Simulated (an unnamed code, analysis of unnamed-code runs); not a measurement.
# A hop of F in SrBrF (P4/nmm), charge +1, part 2 of 3

Aim: the barrier of one jump in SrBrF (P4/nmm) at charge +1: V_F hop (3.0 Å). The model is a cell of 48 host atoms with 1 F taken out; F is the atom that moves.

unnamed code; plane-wave PAW DFT, PBEsol; nudged elastic band between two relaxed defect structures at fixed charge in a uniform background.

So far: Set-up; Relaxation of the start point, charge +1; Relaxation of the end point, charge +1.

## Step 4: Nudged elastic band, charge +1

5 movable images are laid between the ends on straight lines. Each image feels the true force across the path and a spring force along it. The highest image is set to climb to the top of the path.

This step: plane-wave PAW DFT, PBEsol; nudged elastic band between two relaxed defect structures at fixed charge in a uniform background.

qp1.neb/input.yaml reads:

```yaml
crystal:
  lattice:
    - [8.35173479, 0.0, 0.0]
    - [0.0, 8.35173479, 0.0]
    - [0.0, 0.0, 14.59551862]
  atoms:
    - { symbol: Sr, position: [0.00041197, 0.25285674, 0.40815719] }
    - { symbol: Sr, position: [0.24970675, 0.00052926, 0.09242043] }
    - { symbol: Br, position: [0.24470255, 0.00056254, 0.32221604] }
    - { symbol: Br, position: [0.0004641, 0.25719194, 0.17991496] }
    - { symbol: F, position: [0.2496976, 0.24976176, -0.0004138] }
    - { symbol: F, position: [0.00046609, 0.00052965, -0.00040848] }
    - { symbol: Sr, position: [0.00046661, 0.24976984, 0.90677035] }
    - { symbol: Sr, position: [0.25268372, 0.0005826, 0.59099013] }
    - { symbol: Br, position: [0.25711132, 0.00055943, 0.8192548] }
    - { symbol: Br, position: [0.00041303, 0.24483346, 0.67696315] }
    - { symbol: F, position: [0.25677449, 0.2569408, 0.49958927] }
    - { symbol: F, position: [0.00039118, 0.00057945, 0.49957908] }
    - { symbol: Sr, position: [0.00040829, 0.74830322, 0.40816973] }
    - { symbol: Sr, position: [0.24993512, 0.50053673, 0.09185296] }
    - { symbol: Br, position: [0.26540063, 0.50057574, 0.33212845] }
    - { symbol: Br, position: [0.00046953, 0.74388658, 0.17992123] }
    - { symbol: F, position: [0.2496945, 0.75130898, -0.00041953] }
    - { symbol: F, position: [0.00047158, 0.50054185, -0.00083642] }
    - { symbol: Sr, position: [0.00046962, 0.75130472, 0.9067688] }
    - { symbol: Sr, position: [0.23418462, 0.50058052, 0.602561] }
    - { symbol: Br, position: [0.24880717, 0.5005405, 0.82269279] }
    - { symbol: Br, position: [0.00042, 0.75631225, 0.6769656] }
    - { symbol: F, position: [0.25679059, 0.74419515, 0.49959346] }
    - { symbol: F, position: [0.00039627, 0.50057478, 0.50229434] }
    - { symbol: Sr, position: [0.50043199, 0.23435038, 0.39659025] }
    - { symbol: Sr, position: [0.75122291, 0.00053328, 0.09241989] }
    - { symbol: Br, position: [0.75616681, 0.00056305, 0.32219958] }
    - { symbol: Br, position: [0.50045505, 0.24891291, 0.17647409] }
    - { symbol: F, position: [0.751237, 0.24976464, -0.00040792] }
    - { symbol: F, position: [0.50046913, 0.00052862, 8.34e-06] }
    - { symbol: Sr, position: [0.50046289, 0.25000271, 0.90732173] }
    - { symbol: Sr, position: [0.74813998, 0.00058572, 0.59099916] }
    - { symbol: Br, position: [0.74380095, 0.00055984, 0.81925886] }
    - { symbol: Br, position: [0.5004161, 0.26553948, 0.66707564] }
    - { symbol: F, position: [0.74402496, 0.25697151, 0.49958121] }
    - { symbol: F, position: [0.50042902, 0.00057404, 0.49688089] }
    - { symbol: Sr, position: [0.50043333, 0.76679811, 0.3965964] }
    - { symbol: Sr, position: [0.7509977, 0.50054263, 0.09186358] }
    - { symbol: Br, position: [0.73547709, 0.50057509, 0.33207778] }
    - { symbol: Br, position: [0.50044751, 0.7521811, 0.17646556] }
    - { symbol: F, position: [0.75124132, 0.75131119, -0.00041331] }
    - { symbol: F, position: [0.50046807, 0.50053807, -0.00042057] }
    - { symbol: Sr, position: [0.50046491, 0.75106883, 0.90730809] }
    - { symbol: Sr, position: [0.76663304, 0.50057634, 0.60258176] }
    - { symbol: Br, position: [0.75210697, 0.50054283, 0.82269787] }
    - { symbol: Br, position: [0.50041687, 0.73561977, 0.66708971] }
    - { symbol: F, position: [0.74402844, 0.74418239, 0.49958804] }
total_charge: 1
basis:
  ecutwfc: 420
  xc_grid: 2
hamiltonian:
  xc: pbesol
kpoints:
  mp_grid: { grid: [1, 1, 1] }
scf:
  occupations: { method: fixed }
  max_iter: 120
output:
  forces: true
neb:
  images: 5
  f_tol: 0.05
  climbing: true
  initial_path: linear
  max_iterations: 45
  order_check: false
  optimiser: fire
  final_atoms:
    - { symbol: Sr, position: [0.01642889, 0.25092466, 0.3966239] }
    - { symbol: Sr, position: [0.25006663, 0.00015805, 0.09245907] }
[... 8 atom lines left out ...]
    - { symbol: F, position: [0.25006679, 0.25093082, 0.49677371] }
[... 8 atom lines left out ...]
    - { symbol: Sr, position: [0.25007205, 0.49857564, 0.59107916] }
[... 3 atom lines left out ...]
    - { symbol: F, position: [-0.00628618, 0.49458331, 0.49959036] }
    - { symbol: Sr, position: [0.48370595, 0.25092585, 0.39662308] }
[... 6 atom lines left out ...]
    - { symbol: Sr, position: [0.75007109, -0.01543453, 0.60254879] }
[... 1 atom line left out ...]
    - { symbol: Br, position: [0.51485574, 0.25092506, 0.66703501] }
    - { symbol: F, position: [0.50641573, 0.49457483, 0.49958435] }
    - { symbol: F, position: [0.50641078, 0.00728323, 0.49957989] }
[... 2 atom lines left out ...]
    - { symbol: Br, position: [0.75007234, 0.486134, 0.33213383] }
[... 4 atom lines left out ...]
    - { symbol: Sr, position: [0.75006911, 0.51728918, 0.6025509] }
[... 2 atom lines left out ...]
    - { symbol: F, position: [0.75005997, 0.75092615, 0.50239741] }
```

Run with:

```bash
$ dft run input.yaml --threads 4 --pin off --max-ram 7536MiB --backend cpu --events-out ev --progress --plain --runs-dir out
```

Numbers of over 12 decimals in the logs are rounded to 6 here.

Output:

```text
[...]
Warning: neb: disabling space-group detection — the band's intermediate images generally break the endpoint symmetry, so no spatial operation reduces the k-mesh or symmetrises the density, except that a semilocal band can use its path's symmetry ahead of [...]
[...]
parallel-image band execution: 4 concurrent image workers
NEB image 0
Crystal: 47 atoms, lattice volume = 1018.059 Å³
Basis set: ecut = 420 eV, 19881 PW (Γ), exchange–correlation on 120×120×200 points (8 copies of the dense FFT grid, shifted against one another)
Bands: 235, of which v1, the nominal top of the filled ones, is band 188 counted from 1 (187 counted from 0)
Symmetry: 1 space group operations
k-points: 1
[...]
SCF iter   1: F=—  HF=-111773.849546 eV  |F-HF|=—  |Δ(HF+E_count)|=         —  Δρ=4.28e-3  dr2=2.45e-1  ethr=1.77e-3  ⟨swp⟩=10.0  Hψ=1243  notcnv=0  defer=46
[...]
SCF iter   9: F=-111773.782191 eV  HF=-111773.782191 eV  |F-HF|=4.16e-9  |Δ(HF+E_count)|=   7.82e-7  Δρ=2.48e-6  dr2=7.43e-8  ethr=2.66e-11  ⟨swp⟩=6.0  Hψ=961  notcnv=0
SCF 1 converged in 9 iterations: F = -111773.782191 eV  dr2 = 7.43e-8
[...]
NSCF: frozen V_eff on 1 k-points
NEB image 6
SCF iter   1: F=—  HF=-111773.849481 eV  |F-HF|=—  |Δ(HF+E_count)|=         —  Δρ=4.28e-3  dr2=2.45e-1  ethr=1.77e-3  ⟨swp⟩=10.0  Hψ=1239  notcnv=0  defer=46
[...]
SCF iter   9: F=-111773.782287 eV  HF=-111773.782287 eV  |F-HF|=2.52e-9  |Δ(HF+E_count)|=   7.90e-7  Δρ=2.63e-6  dr2=7.81e-8  ethr=2.66e-11  ⟨swp⟩=6.0  Hψ=961  notcnv=0
SCF 2 converged in 9 iterations: F = -111773.782287 eV  dr2 = 7.81e-8
[...]
NEB end point (image 0): max|allowed force component| = 7.653e-3 eV/Å (the criterion of neb.relax_end_points is 1.000e-2)
NEB end point (image 6): max|allowed force component| = 2.177e-3 eV/Å (the criterion of neb.relax_end_points is 1.000e-2)
NEB image 1
SCF iter   1: F=—  HF=-111773.594258 eV  |F-HF|=—  |Δ(HF+E_count)|=         —  Δρ=4.28e-3  dr2=2.35e-1  ethr=1.77e-3  ⟨swp⟩=12.0  Hψ=1248  notcnv=0  defer=46
[...]
SCF iter  10: F=-111773.530104 eV  HF=-111773.530104 eV  |F-HF|=9.53e-9  |Δ(HF+E_count)|=   2.14e-8  Δρ=1.78e-6  dr2=2.23e-8  ethr=2.66e-11  ⟨swp⟩=5.0  Hψ=749  notcnv=0
SCF 3 converged in 10 iterations: F = -111773.530104 eV  dr2 = 2.23e-8
NEB image 2
SCF iter   1: F=—  HF=-111773.145124 eV  |F-HF|=—  |Δ(HF+E_count)|=         —  Δρ=4.30e-3  dr2=2.28e-1  ethr=1.77e-3  ⟨swp⟩=15.0  Hψ=1500  notcnv=0  defer=45
[...]
SCF iter   9: F=-111773.081157 eV  HF=-111773.081157 eV  |F-HF|=1.38e-8  |Δ(HF+E_count)|=   2.33e-7  Δρ=1.50e-6  dr2=2.76e-8  ethr=2.66e-11  ⟨swp⟩=5.0  Hψ=894  notcnv=0
SCF 4 converged in 9 iterations: F = -111773.081157 eV  dr2 = 2.76e-8
NEB image 3
SCF iter   1: F=—  HF=-111772.923543 eV  |F-HF|=—  |Δ(HF+E_count)|=         —  Δρ=4.31e-3  dr2=2.27e-1  ethr=1.77e-3  ⟨swp⟩=13.0  Hψ=1488  notcnv=0  defer=45
[...]
SCF iter   8: F=-111772.858596 eV  HF=-111772.858596 eV  |F-HF|=6.28e-8  |Δ(HF+E_count)|=   7.77e-8  Δρ=2.72e-6  dr2=8.99e-8  ethr=2.66e-11  ⟨swp⟩=4.0  Hψ=1072  notcnv=0
SCF 5 converged in 8 iterations: F = -111772.858596 eV  dr2 = 8.99e-8
NEB image 4
SCF iter   1: F=—  HF=-111773.145608 eV  |F-HF|=—  |Δ(HF+E_count)|=         —  Δρ=4.30e-3  dr2=2.29e-1  ethr=1.77e-3  ⟨swp⟩=15.0  Hψ=1251  notcnv=0  defer=46
[...]
SCF iter   9: F=-111773.081605 eV  HF=-111773.081605 eV  |F-HF|=1.62e-8  |Δ(HF+E_count)|=   1.89e-7  Δρ=1.41e-6  dr2=2.61e-8  ethr=2.66e-11  ⟨swp⟩=5.0  Hψ=893  notcnv=0
SCF 6 converged in 9 iterations: F = -111773.081605 eV  dr2 = 2.61e-8
NEB image 5
SCF iter   1: F=—  HF=-111773.594645 eV  |F-HF|=—  |Δ(HF+E_count)|=         —  Δρ=4.28e-3  dr2=2.35e-1  ethr=1.77e-3  ⟨swp⟩=10.0  Hψ=1238  notcnv=0  defer=47
[...]
SCF iter  10: F=-111773.530629 eV  HF=-111773.530629 eV  |F-HF|=1.01e-8  |Δ(HF+E_count)|=   2.13e-8  Δρ=1.81e-6  dr2=2.27e-8  ethr=2.66e-11  ⟨swp⟩=6.0  Hψ=762  notcnv=0
SCF 7 converged in 10 iterations: F = -111773.530629 eV  dr2 = 2.27e-8
NEB iter   1: max|band force component| = 9.310e-1 eV/Å  barrier→ = 0.9236 eV  barrier← = 0.9237 eV  Δτ_max = 0.0178 Å  (64 SCF iters)
NEB image 1
[...]
iter 1 solved again at ethr=8.91e-8 eV; its pass at ethr=3.10e-3 eV (dr2=3.35e-4 eV) is discarded
[...]
SCF iter   5: F=-111773.537392 eV  HF=-111773.537392 eV  |F-HF|=5.75e-9  |Δ(HF+E_count)|=   4.40e-8  Δρ=1.69e-6  dr2=3.75e-8  ethr=2.66e-11  ⟨swp⟩=6.0  Hψ=923  notcnv=0
SCF 8 converged in 5 iterations: F = -111773.537392 eV  dr2 = 3.75e-8
NEB image 2
[...]
SCF iter   6: F=-111773.118424 eV  HF=-111773.118424 eV  |F-HF|=4.80e-9  |Δ(HF+E_count)|=   1.26e-7  Δρ=2.06e-6  dr2=2.86e-8  ethr=2.66e-11  ⟨swp⟩=5.0  Hψ=884  notcnv=0
SCF 9 converged in 6 iterations: F = -111773.118424 eV  dr2 = 2.86e-8
NEB image 3
[...]
SCF iter   7: F=-111772.920954 eV  HF=-111772.920954 eV  |F-HF|=1.12e-9  |Δ(HF+E_count)|=   1.12e-8  Δρ=1.33e-6  dr2=1.31e-8  ethr=2.66e-11  ⟨swp⟩=5.0  Hψ=814  notcnv=0
SCF 10 converged in 7 iterations: F = -111772.920954 eV  dr2 = 1.31e-8
NEB image 4
[...]
SCF iter   6: F=-111773.118820 eV  HF=-111773.118820 eV  |F-HF|=4.55e-9  |Δ(HF+E_count)|=   1.26e-7  Δρ=2.04e-6  dr2=2.82e-8  ethr=2.66e-11  ⟨swp⟩=5.0  Hψ=884  notcnv=0
SCF 11 converged in 6 iterations: F = -111773.118820 eV  dr2 = 2.82e-8
NEB image 5
[...]
SCF iter   5: F=-111773.537849 eV  HF=-111773.537849 eV  |F-HF|=5.60e-9  |Δ(HF+E_count)|=   4.24e-8  Δρ=1.68e-6  dr2=3.70e-8  ethr=2.66e-11  ⟨swp⟩=6.0  Hψ=929  notcnv=0
SCF 12 converged in 5 iterations: F = -111773.537849 eV  dr2 = 3.70e-8
NEB iter   2: max|band force component| = 7.591e-1 eV/Å  barrier→ = 0.8612 eV  barrier← = 0.8613 eV  Δτ_max = 0.0318 Å  (29 SCF iters)
NEB image 1
[...]
SCF iter   6: F=-111773.550248 eV  HF=-111773.550248 eV  |F-HF|=1.83e-9  |Δ(HF+E_count)|=   4.33e-8  Δρ=1.33e-6  dr2=1.41e-8  ethr=2.66e-11  ⟨swp⟩=5.0  Hψ=802  notcnv=0
SCF 13 converged in 6 iterations: F = -111773.550248 eV  dr2 = 1.41e-8
NEB image 2
[...]
SCF iter   7: F=-111773.174936 eV  HF=-111773.174936 eV  |F-HF|=7.41e-9  |Δ(HF+E_count)|=   7.80e-9  Δρ=1.95e-6  dr2=2.56e-8  ethr=2.66e-11  ⟨swp⟩=5.0  Hψ=824  notcnv=0
SCF 14 converged in 7 iterations: F = -111773.174936 eV  dr2 = 2.56e-8
NEB image 3
[...]
NEB iter  14: max|band force component| = 1.194e-1 eV/Å  barrier→ = 0.5816 eV  barrier← = 0.5817 eV  CI = image 3  Δτ_max = 0.0052 Å  (26 SCF iters)
NEB iter  15: max|band force component| = 1.011e-1 eV/Å  barrier→ = 0.5764 eV  barrier← = 0.5765 eV  CI = image 3  Δτ_max = 0.0065 Å  (28 SCF iters)
NEB iter  16: max|band force component| = 7.801e-2 eV/Å  barrier→ = 0.5720 eV  barrier← = 0.5721 eV  CI = image 3  Δτ_max = 0.0078 Å  (30 SCF iters)
NEB iter  17: max|band force component| = 4.983e-2 eV/Å  barrier→ = 0.5694 eV  barrier← = 0.5695 eV  CI = image 3  Δτ_max = 0.0203 Å  (30 SCF iters)
NEB iter  18: max|band force component| = 5.927e-2 eV/Å  barrier→ = 0.5652 eV  barrier← = 0.5653 eV  CI = image 3  Δτ_max = 0.0217 Å  (6 SCF iters)
NEB image 1
[...]
SCF iter   6: F=-111773.636611 eV  HF=-111773.636611 eV  |F-HF|=9.58e-9  |Δ(HF+E_count)|=   3.30e-7  Δρ=2.73e-6  dr2=5.58e-8  ethr=2.66e-11  ⟨swp⟩=6.0  Hψ=914  notcnv=0
SCF 89 converged in 6 iterations: F = -111773.636611 eV  dr2 = 5.58e-8
NEB image 2
[...]
SCF iter   6: F=-111773.348267 eV  HF=-111773.348267 eV  |F-HF|=1.77e-8  |Δ(HF+E_count)|=   4.15e-7  Δρ=2.60e-6  dr2=5.04e-8  ethr=2.66e-11  ⟨swp⟩=6.0  Hψ=905  notcnv=0
SCF 90 converged in 6 iterations: F = -111773.348267 eV  dr2 = 5.04e-8
NEB image 3
[...]
SCF iter   6: F=-111773.217641 eV  HF=-111773.217641 eV  |F-HF|=1.38e-8  |Δ(HF+E_count)|=   8.52e-8  Δρ=1.65e-6  dr2=2.40e-8  ethr=2.66e-11  ⟨swp⟩=6.0  Hψ=822  notcnv=0
SCF 91 converged in 6 iterations: F = -111773.217641 eV  dr2 = 2.40e-8
NEB image 4
[...]
SCF iter   6: F=-111773.348498 eV  HF=-111773.348498 eV  |F-HF|=1.57e-8  |Δ(HF+E_count)|=   4.07e-7  Δρ=2.59e-6  dr2=4.96e-8  ethr=2.66e-11  ⟨swp⟩=6.0  Hψ=913  notcnv=0
SCF 92 converged in 6 iterations: F = -111773.348498 eV  dr2 = 4.96e-8
NEB image 5
[...]
SCF iter   6: F=-111773.637120 eV  HF=-111773.637120 eV  |F-HF|=8.35e-9  |Δ(HF+E_count)|=   3.32e-7  Δρ=2.74e-6  dr2=5.64e-8  ethr=2.66e-11  ⟨swp⟩=6.0  Hψ=901  notcnv=0
SCF 93 converged in 6 iterations: F = -111773.637120 eV  dr2 = 5.64e-8
NEB image 1
[...]
NEB image 2
[...]
NEB image 4
[...]
NEB image 5
[...]
NEB image 3
[...]
the band table was solved once a step of the walk had ended and its energy, with any forces and stress, was formed, with the checks that follow a solve (1250 applications of the Hamiltonian). They found nothing against the state; [...]
NEB iter  19: max|band force component| = 1.675e-2 eV/Å  barrier→ = 0.5645 eV  barrier← = 0.5646 eV  CI = image 3  Δτ_max = 0.0000 Å  (30 SCF iters)
SCF converged after 6 iterations
Free energy (F): -111773.217641 eV
[...]
Internal energy: -111773.217641 eV  (E = F + TS)
E sigma→0 (E₀):  -111773.217641 eV
Fermi energy:    5.296841 eV
[...]
--- Forces (eV/Å), atoms counted from 1 ---
  atom   1  Sr     0.00067539     0.00395245    -0.00017944
  atom   2  Sr    -0.00114633    -0.00116287    -0.00579992
  [... 8 atoms left out ...]
  atom  11  F     -0.00010747     0.00024931     0.00389248
  [... 12 atoms left out ...]
  atom  24  F      0.00009584    -0.00027348    -0.00378062
  atom  25  Sr     0.00094394     0.00098200    -0.01108405
  [... 6 atoms left out ...]
  atom  32  Sr    -0.00394654    -0.00066894     0.00017070
  [... 1 atom left out ...]
  atom  34  Br     0.00089620     0.00090835     0.00621648
  atom  35  F     -0.00001373     0.00000123     0.00002065
  atom  36  F      0.00025967    -0.00010726     0.00378435
  [... 2 atoms left out ...]
  atom  39  Br    -0.00092038    -0.00090786    -0.00620448
  [... 4 atoms left out ...]
  atom  44  Sr    -0.00095813    -0.00093680     0.01105710
  [... 2 atoms left out ...]
  atom  47  F     -0.00023627     0.00011772    -0.00389383
  max |Σ_I F_I| component: 8.14e-6 eV/Å
--- Band table (eV) ---
[...]
this run last wrote the band of iteration 19 to <dir>; this run last wrote the band within `neb.f_tol` of iteration 17 to <dir>
--- NEB band (7 images, 19 band iterations, 572 SCF iterations) ---
  forward barrier  = 0.564550 eV
  backward barrier = 0.564646 eV
  climbing image's point = of an order that was not read
  energies are F+E_penalty+E_count in eV, relative to image 0
  image     s (Å)  Δ vs image 0  max|band force component| (eV/Å)
      0    0.0000      0.000000                                 —
      1    0.5181      0.145579                          1.555e-2
      2    1.0360      0.433923                          1.675e-2
  *   3    1.5538      0.564550                          1.108e-2
      4    2.0719      0.433693                          1.667e-2
      5    2.5903      0.145071                          1.548e-2
      6    3.1089     -0.000096                                 —
  climbing-image geometry (image 3):
  cell:  # Å, volume = 1018.0589 Å³
    - [8.35173479, 0.0, 0.0]
    - [0.0, 8.35173479, 0.0]
    - [0.0, 0.0, 14.59551862]
  atoms:
    - { symbol: Sr, position: [0.010735, 0.257738, 0.399621] }
    - { symbol: Sr, position: [0.249855, 0.000345, 0.091052] }
    - { symbol: Br, position: [0.242923, -0.006590, 0.324294] }
    - { symbol: Br, position: [0.005399, 0.252424, 0.177829] }
    - { symbol: F, position: [0.249678, 0.251081, -0.001017] }
    - { symbol: F, position: [-0.000212, 0.001208, -0.000415] }
    - { symbol: Sr, position: [0.000347, 0.249830, 0.907438] }
    - { symbol: Sr, position: [0.252685, 0.003173, 0.588612] }
    - { symbol: Br, position: [0.249340, -0.000167, 0.821471] }
    - { symbol: Br, position: [-0.009802, 0.244055, 0.671695] }
    - { symbol: F, position: [0.254298, 0.256663, 0.497159] }
    - { symbol: F, position: [-0.009020, 0.010014, 0.499585] }
    - { symbol: Sr, position: [-0.002178, 0.748311, 0.410558] }
    - { symbol: Sr, position: [0.250159, 0.501655, 0.091736] }
    - { symbol: Br, position: [0.260305, 0.507429, 0.327468] }
    - { symbol: Br, position: [0.001164, 0.751656, 0.177699] }
    - { symbol: F, position: [0.250718, 0.750278, -0.000415] }
    - { symbol: F, position: [0.000828, 0.500406, 0.000189] }
    - { symbol: Sr, position: [0.000651, 0.751141, 0.908119] }
    - { symbol: Sr, position: [0.239772, 0.493749, 0.599552] }
    - { symbol: Br, position: [0.245105, 0.499059, 0.821341] }
    - { symbol: Br, position: [0.007585, 0.758073, 0.674877] }
    - { symbol: F, position: [0.259539, 0.741458, 0.499586] }
    - { symbol: F, position: [-0.003789, 0.494826, 0.502009] }
    - { symbol: Sr, position: [0.489470, 0.239960, 0.388249] }
    - { symbol: Sr, position: [0.751165, 0.000649, 0.091734] }
    - { symbol: Br, position: [0.756940, 0.010797, 0.327475] }
    - { symbol: Br, position: [0.498269, 0.248757, 0.173602] }
    - { symbol: F, position: [0.750831, 0.250165, -0.000414] }
    - { symbol: F, position: [0.500590, 0.000168, -0.001019] }
    - { symbol: Sr, position: [0.499178, 0.249667, 0.906661] }
    - { symbol: Sr, position: [0.743258, -0.009741, 0.599550] }
    - { symbol: Br, position: [0.748571, -0.004402, 0.821341] }
    - { symbol: Br, position: [0.497963, 0.248453, 0.681114] }
    - { symbol: F, position: [0.625253, 0.375745, 0.499584] }
    - { symbol: F, position: [0.506171, 0.004785, 0.497162] }
    - { symbol: Sr, position: [0.507248, 0.761223, 0.399618] }
    - { symbol: Sr, position: [0.751329, 0.501818, 0.092509] }
    - { symbol: Br, position: [0.752545, 0.503034, 0.318055] }
    - { symbol: Br, position: [0.501936, 0.755890, 0.177829] }
    - { symbol: F, position: [0.749915, 0.751318, 0.000188] }
    - { symbol: F, position: [0.499675, 0.501321, -0.000415] }
    - { symbol: Sr, position: [0.499340, 0.750837, 0.907435] }
    - { symbol: Sr, position: [0.761034, 0.511525, 0.610922] }
    - { symbol: Br, position: [0.752239, 0.502726, 0.825569] }
    - { symbol: Br, position: [0.493567, 0.740691, 0.671705] }
    - { symbol: F, position: [0.744332, 0.746697, 0.502012] }
```

Wall time 4.2 min (4 threads of Intel Xeon 6975P-C (Granite Rapids), shared host); peak memory 3.2 GiB; 11 min of CPU time.

Reading the cycles: dr2 is the Hartree energy of the density residual (eV), the measure of convergence; HF is the Harris–Foulkes estimate of the energy, which meets the free energy F at convergence.

(Continued in part 3 of 3.)

[Logs are printed without paths, hosts, clocks, repeated set-up lines and the standing remarks that a program may print on its own settings, such as how far it seeks lower states.]

[Hosts, paths, dates, database ids (printed as entryN), source tags and the programs' standing remarks are cut or masked in the printed files.]
